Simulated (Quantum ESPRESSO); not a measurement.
# GdSi2: which magnetic order is lowest, part 2 of 3

Aim: find out which collinear order of GdSi2 costs least.

Quantum ESPRESSO 7.5; PBE; plane waves with SSSP 1.3 efficiency PBE potentials, no spin-orbit coupling.

So far, absolute magnetization (μB): step 2 (run 1, typed as ferro +) 7.06.

## (4) Run 3 (antiferro q=(0,1/2,0) +−)

This order needs a doubled cell of 6 atoms.

The input, pw.in:

```
&CONTROL
  calculation = 'scf'
  prefix = 'pwscf'
  outdir = './tmp'
  pseudo_dir = './pseudo'
  disk_io = 'nowf'
  tprnfor = .true.
  tstress = .true.
/
&SYSTEM
  ibrav = 0
  nat = 6
  ntyp = 3
  ecutwfc = 50
  ecutrho = 400
  nbnd = 36
  occupations = 'smearing'
  smearing = 'fd'
  degauss = 0.00999582
  nspin = 2
  starting_magnetization(1) = 0.3889
  starting_magnetization(2) = -0.3889
  starting_magnetization(3) = 0
/
&ELECTRONS
  conv_thr = 1.2d-08
  electron_maxstep = 150
  mixing_beta = 0.3
/
ATOMIC_SPECIES
Gd1   157.2500 Gd.paw.z_18.atompaw.wentzcovitch.v1.2.upf
Gd2   157.2500 Gd.paw.z_18.atompaw.wentzcovitch.v1.2.upf
Si     28.0850 Si.pbe-n-rrkjus_psl.1.0.0.UPF
CELL_PARAMETERS angstrom
   4.0593057695    0.0000000000    0.0000000000
  -4.0593057696    7.0309238362    0.0000000000
   0.0000000000    0.0000000000    4.0714962500
ATOMIC_POSITIONS crystal
Gd1     0.0000000000    0.0000000000    0.0000000000
Gd2     0.0000000000    0.5000000000    0.0000000000
Si      0.6666666700    0.1666666650    0.5000000000
Si      0.6666666700    0.6666666650    0.5000000000
Si      0.3333333300    0.3333333350    0.5000000000
Si      0.3333333300    0.8333333350    0.5000000000
K_POINTS automatic
8 4 8 0 0 0
```

On the command line:

```
$ OMP_NUM_THREADS=1 mpirun -n 4 pw.x -nk 4 -in pw.in > pw.out
```

The program printed:

```text
     [... lines left out ...]
Program PWSCF v.7.5 starts
     [... lines left out ...]
     number of atoms/cell      =            6
     [... lines left out ...]
     number of electrons       =        52.00
     number of Kohn-Sham states=           36
     kinetic-energy cutoff     =      50.0000  Ry
     charge density cutoff     =     400.0000  Ry
     scf convergence threshold =      1.2E-08
     [... lines left out ...]
      8 Sym. Ops., with inversion, found
     [... lines left out ...]
     number of k points=    65  Fermi-Dirac smearing, width (Ry)=  0.0100
     [... lines left out ...]
     iteration # 24     ecut=    50.00 Ry     beta= 0.30
     [... lines left out ...]
     Magnetic moment per site  (integrated on atomic sphere of radius R)
     atom   1 (R=0.315)  charge= 15.8229  magn=  6.9127
     atom   2 (R=0.315)  charge= 15.8229  magn= -6.9127
     atom   3 (R=0.238)  charge=  1.8094  magn= -0.0124
     atom   4 (R=0.238)  charge=  1.8094  magn=  0.0123
     atom   5 (R=0.238)  charge=  1.8094  magn=  0.0123
     atom   6 (R=0.238)  charge=  1.8094  magn= -0.0124
     [... lines left out ...]
     the Fermi energy is    12.3149 ev
!    total energy              =   -1413.93819343 Ry
     estimated scf accuracy    <          2.2E-09 Ry
     smearing contrib. (-TS)   =      -0.01926488 Ry
     [... lines left out ...]
     total magnetization       =    -0.00 Bohr mag/cell
     absolute magnetization    =    14.20 Bohr mag/cell
     convergence has been achieved in  24 iterations
     [... lines left out ...]
     Total force =     0.000736     Total SCF correction =     0.000043
     [... lines left out ...]
          total   stress  (Ry/bohr**3)                   (kbar)     P=        7.96
     [... lines left out ...]
```

Run time: 5 min. Hardware: 4 MPI ranks of Intel Xeon 6975P-C (Granite Rapids), shared host; peak memory 1.8 GiB.

Spin moment in the atom's sphere by atom:

```tsv
atom	spin moment in the atom's sphere (μB)
Gd1	6.91
Gd2	-6.91
Si3	-0.01
Si4	0.01
Si5	0.01
Si6	-0.01
```

Read from the output:

- smearing term TS: 0.2621 eV
- pressure: 0.7963 GPa
- magnetization: 0 μB
- absolute magnetization: 14.20 μB
- final state: antiferromagnetic

## (5) Start 4: antiferro q=(0,1/2,1/2) +−

This order needs a doubled cell of 6 atoms.

Changes to pw.in since step 4:

```diff
@@ -36,3 +36,3 @@
   -4.0593057696    7.0309238362    0.0000000000
-   0.0000000000    0.0000000000    4.0714962500
+  -2.0296528848    3.5154619181    4.0714962500
 ATOMIC_POSITIONS crystal
@@ -40,6 +40,6 @@
 Gd2     0.0000000000    0.5000000000    0.0000000000
-Si      0.6666666700    0.1666666650    0.5000000000
-Si      0.6666666700    0.6666666650    0.5000000000
-Si      0.3333333300    0.3333333350    0.5000000000
-Si      0.3333333300    0.8333333350    0.5000000000
+Si      0.6666666700    0.9166666650    0.5000000000
+Si      0.6666666700    0.4166666650    0.5000000000
+Si      0.3333333300    0.0833333350    0.5000000000
+Si      0.3333333300    0.5833333350    0.5000000000
 K_POINTS automatic
```

The program printed:

```text
     [... lines left out ...]
Program PWSCF v.7.5 starts
     [... lines left out ...]
     number of atoms/cell      =            6
     [... lines left out ...]
     number of electrons       =        52.00
     number of Kohn-Sham states=           36
     kinetic-energy cutoff     =      50.0000  Ry
     charge density cutoff     =     400.0000  Ry
     scf convergence threshold =      1.2E-08
     [... lines left out ...]
      8 Sym. Ops., with inversion, found
     [... lines left out ...]
     number of k points=    55  Fermi-Dirac smearing, width (Ry)=  0.0100
     [... lines left out ...]
     iteration # 24     ecut=    50.00 Ry     beta= 0.30
     [... lines left out ...]
     Magnetic moment per site  (integrated on atomic sphere of radius R)
     atom   1 (R=0.315)  charge= 15.8223  magn=  6.9042
     atom   2 (R=0.315)  charge= 15.8222  magn= -6.9042
     atom   3 (R=0.238)  charge=  1.8098  magn= -0.0000
     atom   4 (R=0.238)  charge=  1.8098  magn= -0.0000
     atom   5 (R=0.238)  charge=  1.8098  magn= -0.0000
     atom   6 (R=0.238)  charge=  1.8098  magn= -0.0000
     [... lines left out ...]
     the Fermi energy is    12.3203 ev
!    total energy              =   -1413.93743174 Ry
     estimated scf accuracy    <          2.6E-09 Ry
     smearing contrib. (-TS)   =      -0.01940176 Ry
     [... lines left out ...]
     total magnetization       =    -0.00 Bohr mag/cell
     absolute magnetization    =    14.10 Bohr mag/cell
     convergence has been achieved in  24 iterations
     [... lines left out ...]
     Total force =     0.000064     Total SCF correction =     0.000011
     [... lines left out ...]
          total   stress  (Ry/bohr**3)                   (kbar)     P=        8.68
     [... lines left out ...]
```

Wall time 5.2 min (4 MPI ranks); peak memory 1.8 GiB; 21 min of CPU time.

Numbers from this step:

```yaml
smearing_term_ts: 0.2640 eV
pressure: 0.8676 GPa
magnetization: 0 μB
absolute_magnetization: 14.10 μB
final_state: antiferromagnetic
largest_moment: 6.904 μB
```

## (6) Run 5, typed as no spin polarisation

The input, pw.in:

```
&CONTROL
  calculation = 'scf'
  prefix = 'pwscf'
  outdir = './tmp'
  pseudo_dir = './pseudo'
  disk_io = 'nowf'
  tprnfor = .true.
  tstress = .true.
/
&SYSTEM
  ibrav = 0
  nat = 3
  ntyp = 2
  ecutwfc = 50
  ecutrho = 400
  nbnd = 20
  occupations = 'smearing'
  smearing = 'fd'
  degauss = 0.00999582
/
&ELECTRONS
  conv_thr = 6d-09
  electron_maxstep = 150
  mixing_beta = 0.3
/
ATOMIC_SPECIES
Gd    157.2500 Gd.paw.z_18.atompaw.wentzcovitch.v1.2.upf
Si     28.0850 Si.pbe-n-rrkjus_psl.1.0.0.UPF
CELL_PARAMETERS angstrom
   4.0593057695    0.0000000000    0.0000000000
  -2.0296528848    3.5154619181    0.0000000000
   0.0000000000    0.0000000000    4.0714962500
ATOMIC_POSITIONS crystal
Gd      0.0000000000    0.0000000000    0.0000000000
Si      0.6666666700    0.3333333300    0.5000000000
Si      0.3333333300    0.6666666700    0.5000000000
K_POINTS automatic
8 8 8 0 0 0
```

The program printed:

```text
     [... lines left out ...]
Program PWSCF v.7.5 starts
     [... lines left out ...]
     number of atoms/cell      =            3
     [... lines left out ...]
     number of electrons       =        26.00
     number of Kohn-Sham states=           20
     kinetic-energy cutoff     =      50.0000  Ry
     charge density cutoff     =     400.0000  Ry
     scf convergence threshold =      6.0E-09
     [... lines left out ...]
     24 Sym. Ops., with inversion, found
     [... lines left out ...]
     number of k points=    50  Fermi-Dirac smearing, width (Ry)=  0.0100
     [... lines left out ...]
     iteration # 26     ecut=    50.00 Ry     beta= 0.30
     [... lines left out ...]
     the Fermi energy is    11.8614 ev
!    total energy              =    -706.49204065 Ry
     estimated scf accuracy    <          2.0E-09 Ry
     smearing contrib. (-TS)   =      -0.08376781 Ry
     [... lines left out ...]
     convergence has been achieved in  26 iterations
     [... lines left out ...]
     Total force =     0.000000     Total SCF correction =     0.000000
     [... lines left out ...]
          total   stress  (Ry/bohr**3)                   (kbar)     P=      -22.11
     [... lines left out ...]
```

Run time: 45 s. Hardware: 4 MPI ranks; peak memory 0.81 GiB.

Numbers from this step:

| Property | Result |
| --- | --- |
| smearing term TS | 1.140 eV |
| pressure | -2.211 GPa |
| final state | non-magnetic (no spin polarisation) |

## (7) What a mistake does

As a test, an input with a fault in it is run.

Changes to pw.in since step 6:

```diff
@@ -15,3 +15,3 @@
   ecutrho = 400
-  nbnd = 20
+  nbnd = 24
   occupations = 'smearing'
@@ -19,2 +19,6 @@
   degauss = 0.00999582
+  nspin = 2
+  noncolin = .true.
+  starting_magnetization(1) = 0.3889
+  starting_magnetization(2) = 0
 /
@@ -22,3 +26,3 @@
   conv_thr = 6d-09
-  electron_maxstep = 150
+  electron_maxstep = 75
   mixing_beta = 0.3
```

The program printed:

```text
     [... lines left out ...]
Program PWSCF v.7.5 starts
     Error in routine iosys (1):
     noncolin .and. nspin==2 are conflicting flags
 %%%%%%%%%%%%%%%%%%%%%%%%%%%%%%%%%%%%%%%%%%%%%%%%%%%%%%%%%%%%%%%%%%%%%%%%%%%%%%
     stopping ...
```

Wall time 0.62 s (4 MPI ranks); peak memory 0.05 GiB.

The program refused the input before any cycle.

The program's message: “iosys (1): noncolin .and. nspin==2 are conflicting flags”

The fault put into the input: nspin and noncolin together.

## (8) Ranking

An order is kept where moments of 0.15 μB or more survive with the typed signs; meshes match where a doubled cell samples the same k points as the first cell.

Orders:

```tsv
start	final state	typed order kept	energy over the lowest (meV a seeded atom)	largest site moment (μB)	net moment (μB a cell of the first run)	mesh matched	CPU time (s)
ferro +	ferromagnetic	yes	37.88	6.856	6.736	yes	225.4
antiferro q=(0,0,1/2) +-	antiferromagnetic	yes	0	6.944	0	yes	984.8
antiferro q=(0,1/2,0) +-	antiferromagnetic	yes	28.83	6.913	0	yes	1194
antiferro q=(0,1/2,1/2) +-	antiferromagnetic	yes	34.01	6.904	0	yes	1254
no spin polarisation	non-magnetic	-	6520	0	0	yes	177.3
```

## (9) The lowest state again, with its states saved

The input, pw.in:

```
&CONTROL
  calculation = 'scf'
  prefix = 'pwscf'
  outdir = './tmp'
  pseudo_dir = './pseudo'
  disk_io = 'low'
  tprnfor = .true.
  tstress = .true.
/
&SYSTEM
  ibrav = 0
  celldm(1) = 8
  nat = 6
  ntyp = 3
  ecutwfc = 50
  ecutrho = 400
  nbnd = 40
  occupations = 'smearing'
  smearing = 'fd'
  degauss = 0.00999582
  nspin = 2
  starting_magnetization(1) = 0.3889
  starting_magnetization(2) = -0.3889
  starting_magnetization(3) = 0
/
&ELECTRONS
  conv_thr = 1.2d-08
  electron_maxstep = 150
  mixing_beta = 0.3
/
ATOMIC_SPECIES
Gd1   157.2500 Gd.paw.z_18.atompaw.wentzcovitch.v1.2.upf
Gd2   157.2500 Gd.paw.z_18.atompaw.wentzcovitch.v1.2.upf
Si     28.0850 Si.pbe-n-rrkjus_psl.1.0.0.UPF
CELL_PARAMETERS alat
   0.9588720200585    0.0000000000000    0.0000000000000
  -0.4794360100411    0.8304075283451    0.0000000000000
   0.0000000000000    0.0000000000000    1.9235032074852
ATOMIC_POSITIONS crystal
Gd1     0.0000000000    0.0000000000    0.0000000000
Gd2     0.0000000000    0.0000000000    0.5000000000
Si      0.6666666700    0.3333333300    0.2500000000
Si      0.6666666700    0.3333333300    0.7500000000
Si      0.3333333300    0.6666666700    0.2500000000
Si      0.3333333300    0.6666666700    0.7500000000
K_POINTS automatic
8 8 4 0 0 0
```

The program printed:

```text
     [... lines left out ...]
Program PWSCF v.7.5 starts
     [... lines left out ...]
     number of atoms/cell      =            6
     [... lines left out ...]
     number of electrons       =        52.00
     number of Kohn-Sham states=           40
     kinetic-energy cutoff     =      50.0000  Ry
     charge density cutoff     =     400.0000  Ry
     scf convergence threshold =      1.2E-08
     [... lines left out ...]
     24 Sym. Ops., with inversion, found
     [... lines left out ...]
     number of k points=    30  Fermi-Dirac smearing, width (Ry)=  0.0100
     [... lines left out ...]
     iteration # 22     ecut=    50.00 Ry     beta= 0.30
     [... lines left out ...]
     Magnetic moment per site  (integrated on atomic sphere of radius R)
     atom   1 (R=0.302)  charge= 15.8260  magn=  6.9436
     atom   2 (R=0.302)  charge= 15.8259  magn= -6.9436
     atom   3 (R=0.228)  charge=  1.8088  magn=  0.0000
     atom   4 (R=0.228)  charge=  1.8088  magn=  0.0000
     atom   5 (R=0.228)  charge=  1.8088  magn=  0.0000
     atom   6 (R=0.228)  charge=  1.8088  magn=  0.0000
     [... lines left out ...]
     the Fermi energy is    12.3358 ev
!    total energy              =   -1413.94243179 Ry
     estimated scf accuracy    <          2.1E-09 Ry
     smearing contrib. (-TS)   =      -0.01593422 Ry
     [... lines left out ...]
     total magnetization       =     0.00 Bohr mag/cell
     absolute magnetization    =    14.41 Bohr mag/cell
     convergence has been achieved in  22 iterations
     [... lines left out ...]
     Total force =     0.000005     Total SCF correction =     0.000046
     [... lines left out ...]
          total   stress  (Ry/bohr**3)                   (kbar)     P=        5.76
     [... lines left out ...]
```

Wall time 3 min (4 MPI ranks); peak memory 1.6 GiB; 12 min of CPU time.

Read from the output:

```yaml
smearing_term_ts: 0.2168 eV
pressure: 0.5763 GPa
magnetization: 0 μB
absolute_magnetization: 14.41 μB
final_state: antiferromagnetic
largest_moment: 6.944 μB
```

(Part 2 of 3 ends here.)

[Logs and program files are shortened in this print: banners, set-up blocks, solver, clock and traceback lines can be left out without a mark of their own.]

[Logs are printed without paths, hosts, clocks, repeated set-up lines and the standing remarks that a program may print on its own settings, such as how far it seeks lower states.]

[Hosts, paths, dates, database ids (printed as entryN), source tags and the programs' standing remarks are cut or masked in the printed files.]

[Where a cell is said to come from a database of computed structures, the database is the Materials Project.]
